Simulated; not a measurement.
# Effective band structure of SrAl2Si2 with a Al vacancy, part 2 of 3

Wanted: the spectral function A(k,E) of SrAl2Si2 with a Al vacancy along the parent's path.

DFT, LDA, plane-wave PAW, default files, scalar-relativistic.

So far. Step 2 (The host crystal): The DOS rests on a finite mesh, so a small value at the Fermi level is uncertain. At the Fermi level the DOS is 0.69 states/eV a cell.

## (4) Effective bands (continued)

Simulated valence spectra by photon energy, shown to 13 eV, since a deeper line would dwarf them at some energies; the 100 % can be that line's tail at the edge; this run's widths, added to any smearing of the DOS itself: Gaussian 0.1 eV, Lorentzian 0.2 eV plus 0.08 an eV of depth. Table of intensity by binding energy, zero at the Fermi level; values in % of the maximum within 13 eV:

```
binding energy (eV)  21.2 eV  40.8 eV  100 eV  1486.7 eV  8047.8 eV
               -1.0     2.86     4.21    3.13       3.15       2.34
               -0.5     5.69     6.84    5.68       4.43       3.00
                0.0     35.3     29.9    28.3       14.7       7.28
                0.5     78.2     73.0    73.1       33.3       15.3
                1.0     98.8     99.4    99.4       46.2       23.7
                1.5     69.1     81.9    81.2       40.1       23.2
                2.0     63.6     87.4    85.7       43.9       27.0
                2.5     46.0     69.9    66.8       38.3       26.4
                3.0     35.6     57.3    51.8       38.5       30.3
                3.5     36.9     60.7    52.0       49.1       42.8
                4.0     38.4     63.3    52.6       55.3       49.6
                4.5     34.7     57.1    46.2       50.6       44.6
                5.0     30.4     50.2    39.9       44.3       38.4
                5.5     14.9     27.0    20.1       25.4       22.5
                6.0     8.95     19.6    13.1       21.0       19.7
                6.5     12.7     30.2    19.8       34.8       34.0
                7.0     29.9     71.5    48.3       84.9       84.6
                7.5     33.5     79.0    53.2       93.6       93.6
                8.0     27.4     63.6    42.2       74.7       74.3
                8.5     22.7     52.2    33.9       60.8       59.8
                9.0     18.0     41.7    26.0       48.8       47.8
                9.5     14.4     34.3    20.3       40.8       40.0
               10.0     7.99     22.2    11.4       26.8       25.7
               10.5     3.93     15.2    5.91       18.5       17.0
               11.0     2.36     13.3    3.82       16.4       14.5
               11.5        -     13.5    2.87       16.7       14.5
               12.0        -     14.7    2.41       18.3       15.7
               12.5        -     16.9    2.19       21.2       18.0
```

Maxima picked by a test of local sharpness, so broad peaks and shoulders can be missing; peaks within 0.45 eV of a curve's cut are left out. Valence peaks, by row:

```
photon energy (eV)  binding energy (eV)  height (% of the maximum within 13 eV)  main shell  its share (%)
              21.2                 7.25                                   35.41       Si 3s          72.18
              21.2                  3.9                                   38.58       Si 3p          35.65
              21.2                 1.85                                   65.76       Si 3p          47.94
              21.2                 0.95                                     100      Sr 4d*          50.46
              40.8                 17.1                                   520.7       Sr 4p          99.56
              40.8                 7.25                                   84.13       Si 3s          73.08
              40.8                  3.9                                   63.63       Si 3p          33.28
              40.8                 1.95                                   88.26       Si 3p          54.52
              40.8                    1                                     100       Si 3p          64.81
               100                 17.1                                   29.64       Sr 4p          92.76
               100                 7.25                                   56.98       Si 3s          72.57
               100                 3.75                                    53.3       Si 3p          50.15
               100                  1.9                                    86.9       Si 3p           69.4
               100                    1                                     100       Si 3p          80.52
              1487                 17.1                                   663.1       Sr 4p          99.75
              1487                 7.25                                     100       Si 3s          85.17
              1487                    4                                   55.34       Si 3s          44.54
              1487                 1.95                                   44.09       Si 3p          38.83
              1487                    1                                   46.45       Si 3p          49.64
              8048                 17.1                                   551.2       Sr 4p          99.73
              8048                 7.25                                     100       Si 3s          87.06
              8048                    4                                   49.65       Si 3s          50.75
              8048                 2.05                                   27.05       Si 3s          44.28
              8048                 1.15                                   24.38       Si 3s          36.33
```

Shapes are the site's partial DOS without matrix elements, which overweights lines from ligand s bands. The intensity by emission energy less the core level's binding energy, zero at the Fermi level; read off at these points; 7 of 10 lines; values in % of the unpolarised maximum:

```
emission energy less the core level's binding energy (eV)  Si K-beta  Si K-beta, E along x  Si K-beta, E along y  Si K-beta, E along z  Si L2,3  Al K-beta  Al K-beta, E along x
                                                      -18      0.923                 0.804                 0.805                  1.16    0.502       1.15                 0.905
                                                      -17       1.60                  1.42                  1.42                  1.96    0.944       1.94                  1.49
                                                      -16      0.839                 0.768                 0.769                 0.979    0.546       1.13                 0.960
                                                      -15      0.520                 0.487                 0.487                 0.585    0.523      0.879                 0.821
                                                      -14      0.468                 0.445                 0.445                 0.512    0.656      0.956                 0.940
                                                      -13      0.515                 0.492                 0.492                 0.558    0.930       1.23                  1.24
                                                      -12      0.648                 0.614                 0.614                 0.713     1.50       1.78                  1.84
                                                      -11      0.960                 0.876                 0.876                  1.13     3.02       3.10                  3.28
                                                      -10       2.03                  1.67                  1.67                  2.74     11.5       7.71                  8.43
                                                       -9       3.82                  3.45                  3.45                  4.56     29.9       20.0                  22.8
                                                       -8       4.44                  4.61                  4.61                  4.10     58.3       38.4                  37.7
                                                       -7       4.03                  4.44                  4.44                  3.20     83.4       44.8                  43.1
                                                       -6       6.88                  7.89                  7.90                  4.83     9.75       13.6                  13.4
                                                       -5       25.5                  30.6                  30.6                  15.3     11.5       21.4                  21.8
                                                       -4       36.6                  35.4                  35.4                  38.8     26.9       33.5                  31.9
                                                       -3       44.8                  45.0                  45.0                  44.3     14.1       60.6                  62.2
                                                       -2       78.6                  76.9                  76.8                  81.9     12.5       99.5                  90.4
                                                       -1       99.7                  85.8                  85.9                   127     8.87       69.2                  71.2
                                                        0       38.7                  33.6                  33.6                  44.0     1.79       17.8                  18.1
                                                        1       6.14                  5.52                  5.52                  7.07    0.445       4.09                  4.07
```

Sums over each group's atoms; left-over states aren't shared out by site. Site centres, by row:

```
group  element  shell  occupied states  centre of occupied part (eV)  centre up to the window's top (eV)
   Sr       Sr     5s             1.87                        -4.447                              -1.553
   Sr       Sr     4p            23.44                        -17.08                              -17.08
   Sr       Sr     5p           0.4407                        -4.239                              -3.454
   Si       Si     3s            10.98                        -6.702                              -5.312
   Si       Si     3p             26.9                        -2.442                              -1.477
   Al       Al     3s            6.112                        -5.742                              -2.648
   Al       Al     3p            13.84                        -4.039                              -1.628
```

Valence density in the bc plane at fractional x = 0.979, through the centre, with atoms of Sr and Al within 0.45 Å of it. It is the smooth field of the valence electrons, not physical close to the nuclei.

Ten steps, logarithmic in the rise over the least value, from '_' (0.0 e/Å³) to '@' (2.6 e/Å³), each cell a mean:
```
@@@@%%++::....::==##@@@@@@@@**--......--**@@@@
@@%%**--::....::==##@@@@@@##==::......--++%%@@
**++--::::::::::--++**##**==::........::==**##
--::::::::::::::::--------::............::----
::::::--------::::::::::..................::::
::------====------::::::................::::::
----====--====--------::::..________....::::--
======::::--====------::::..________..::------
====--::::--======----::..__________..::----==
====--::--======------::....______..::------==
==================----::::........::::----====
====================----::::::::::----========
================--======----------======--====
==============--::--==================--::====
++======++++==--::--==++++====++++++--::::==++
==============----==============++==--::--====
==============----====================--======
----------------------------------------------
------::::::::::::::::::::::::::::::::::::::::
======--::..::::..::::======--::....::..::::--
####**==::........--++######++--........::==**
@@@@%%++::......::++%%@@@@@@##==........--**@@
@@@@%%**::......--##@@@@@@@@##==......::++%%@@
```
Columns run along b (8.4 Å), rows up along c (8.5 Å). Atoms in or near the plane, at fractional coordinates: Sr at (0.50, 0.00), Sr at (0.00, 0.00), Al at (0.34, 0.38), Al at (0.83, 0.38), Al at (0.17, 0.62).

Electrostatic potential energy in the bc plane at fractional x = 0.979, through the centre, with atoms of Sr and Al within 0.45 Å of it. With pseudopotentials it is smooth inside the atoms' cores, unlike the true potential.

Ten even steps from '_' (-69 eV) to '@' (11 eV), each cell a mean:
```
____++%%@@@@@@@@%%**..____::##@@@@@@@@@@##--__
..++%%@@@@@@@@@@%%##--..::**%%@@@@@@@@@@%%++::
##%%@@@@@@@@@@@@@@%%######%%@@@@@@@@@@@@%%%%##
@@@@@@@@@@@@@@@@@@@@%%%%@@@@@@@@@@@@@@@@@@@@%%
@@@@@@@@@@@@@@@@@@@@@@@@@@@@@@@@@@@@@@@@@@@@@@
@@@@@@%%%%%%@@@@@@@@@@@@@@@@@@@@@@@@@@@@@@@@@@
@@@@%%######%%@@@@@@@@@@@@@@@@@@@@@@@@@@@@@@@@
@@%%####%%####@@@@@@@@@@@@@@@@@@@@@@@@@@@@@@@@
@@%%##%%%%####@@@@@@@@@@@@@@@@@@@@@@@@@@@@@@@@
@@%%########%%@@@@@@@@@@@@@@@@@@@@@@@@@@@@@@@@
@@%%######%%@@@@@@@@@@@@@@@@@@@@@@@@@@@@@@@@@@
@@@@%%%%@@@@@@@@%%%%@@@@@@@@@@@@@@@@@@%%%%%%@@
@@@@@@@@@@@@%%######%%@@@@@@@@@@@@@@%%######%%
@@@@@@@@@@@@##########%%@@@@@@@@@@%%########%%
@@@@@@@@@@%%####%%####@@@@@@@@@@@@####%%####%%
@@@@@@@@@@%%########%%@@@@@@@@@@@@##########@@
@@@@@@@@@@@@%%####%%@@@@@@@@@@@@@@%%####%%%%@@
@@@@@@@@@@@@@@%%@@@@@@@@@@@@@@@@@@@@@@@@@@@@@@
@@@@@@@@@@@@@@@@@@@@@@@@@@@@@@@@@@@@@@@@@@@@@@
%%%%%%@@@@@@@@@@@@@@@@%%%%%%@@@@@@@@@@@@@@@@@@
****##%%@@@@@@@@@@@@%%##**##%%@@@@@@@@@@@@%%##
__..++%%@@@@@@@@@@%%++..__::##%%@@@@@@@@%%##--
____--%%@@@@@@@@%%##..____..**%%@@@@@@@@%%==__
```
Columns run along b (8.4 Å; values clipped at the 3rd and 97th percentile), rows up along c (8.5 Å). Atoms in or near the plane, at fractional coordinates: Sr at (0.50, 0.00), Sr at (0.00, 0.00), Al at (0.34, 0.38), Al at (0.83, 0.38), Al at (0.17, 0.62).

ELF in the bc plane at fractional x = 0.979, through the centre, with atoms of Sr and Al within 0.45 Å of it. It is the smooth field of the valence electrons, not physical close to the nuclei.

Values, 12 rows by 16 columns, each cell a mean:
```
0.62 0.73 0.23 0.12 0.14 0.10 0.66 0.75 0.60 0.74 0.24 0.13 0.15 0.10 0.66 0.75
0.40 0.17 0.16 0.35 0.30 0.09 0.22 0.47 0.42 0.18 0.14 0.35 0.29 0.09 0.22 0.46
0.19 0.27 0.45 0.55 0.46 0.28 0.19 0.17 0.15 0.14 0.21 0.30 0.23 0.15 0.16 0.17
0.55 0.51 0.27 0.24 0.49 0.56 0.53 0.50 0.37 0.17 0.10 0.11 0.15 0.31 0.48 0.53
0.64 0.33 0.11 0.11 0.50 0.63 0.59 0.53 0.32 0.11 0.04 0.06 0.17 0.42 0.56 0.60
0.53 0.50 0.41 0.47 0.53 0.54 0.59 0.52 0.32 0.18 0.14 0.18 0.32 0.53 0.59 0.54
0.61 0.64 0.66 0.63 0.57 0.35 0.34 0.62 0.65 0.56 0.53 0.62 0.63 0.38 0.33 0.54
0.75 0.65 0.69 0.78 0.56 0.06 0.17 0.79 0.83 0.72 0.76 0.85 0.60 0.06 0.17 0.73
0.67 0.62 0.67 0.70 0.52 0.22 0.47 0.71 0.67 0.61 0.67 0.71 0.50 0.23 0.48 0.70
0.25 0.24 0.26 0.31 0.36 0.36 0.31 0.25 0.22 0.21 0.24 0.31 0.37 0.36 0.32 0.27
0.55 0.50 0.17 0.08 0.17 0.14 0.10 0.32 0.55 0.49 0.16 0.08 0.17 0.14 0.10 0.33
0.50 0.80 0.45 0.06 0.09 0.07 0.48 0.75 0.50 0.80 0.46 0.06 0.09 0.07 0.49 0.75
```
Columns run along b (8.4 Å), rows up along c (8.5 Å). Atoms in or near the plane, at fractional coordinates: Sr at (0.50, 0.00), Sr at (0.00, 0.00), Al at (0.34, 0.38), Al at (0.83, 0.38), Al at (0.17, 0.62).

The spectra weight each projected shell by its atomic cross section (Dirac–Hartree–Slater) and angular factor, for linear light with the analyser at 0° from the polarisation. Broadening, on top of any smearing of the DOS itself: a Gaussian of 0.1 eV and a Lorentzian of 0.2 eV plus 0.08 times the binding energy (full widths), Fermi edge at 300 K. Curves are cut 10 eV under the photon energy, above any shell that the free atom's threshold puts out of reach, or at the lower edge of the window: 11.2 eV at 21.2 eV, 19 eV at 40.8 eV, 19 eV at 100 eV, 19 eV at 1486.7 eV and 19 eV at 8047.8 eV. A star in tables and legends marks shells that hold the states left over by the projection (1.7 % of the filled ones), a stand-in for orbitals that the files don't project on. Dipole terms alone, which is rough above 3 keV; no background, satellites or final-state effects.

How the area divides among the shells (%):

```
 shell  21.2 eV  40.8 eV  100 eV  1486.7 eV  8047.8 eV
 Al 3s     13.3      4.5     8.7        4.6        5.2
 Al 3p      3.4      4.5    12.7        0.8        0.1
 Si 3s     20.0     10.3    22.4       12.7       15.5
 Si 3p     32.7     10.9    43.7        3.4        0.6
 Sr 5s      0.8      0.3     0.6        0.6        2.0
 Sr 4p      0.0     68.2    11.7       77.3       76.5
Sr 4d*     29.2      1.2     0.2        0.5        0.1
```

Wall times in the study that this comes from, which may hold more runs than are used here (LDA, cutoff 420 eV), all on 4 threads of Intel Xeon Platinum 8488C (Sapphire Rapids), shared host:

| run | formula | atoms | k-mesh | dense mesh | wall time |
| --- | --- | --- | --- | --- | --- |
| SCF, bands and DOS | SrAl2Si2 | 5 | 12×12×6 | 18×18×8 | 7.7 s |
| relaxation of atoms | Sr4Al7Si8 | 19 | 6×6×6 | – | 61 s |
| SCF, states at listed k-points and DOS | Sr4Al7Si8 | 19 | 6×6×6 | – | 76 s |
| SCF and states at listed k-points (altered settings) | Sr4Al7Si8 | 19 | 4×4×4 | – | 28 s |

(Part 2 of 3 ends here.)

[Logs are printed without paths, hosts, clocks, repeated set-up lines and the standing remarks that a program may print on its own settings, such as how far it seeks lower states.]

[Hosts, paths, dates, database ids (printed as entryN), source tags and the programs' standing remarks are cut or masked in the printed files.]

[Maps of the electrostatic potential energy from the program leave out the sawtooth potential of an applied field or a dipole correction, so their vacuum need not be flat; work functions include it.]
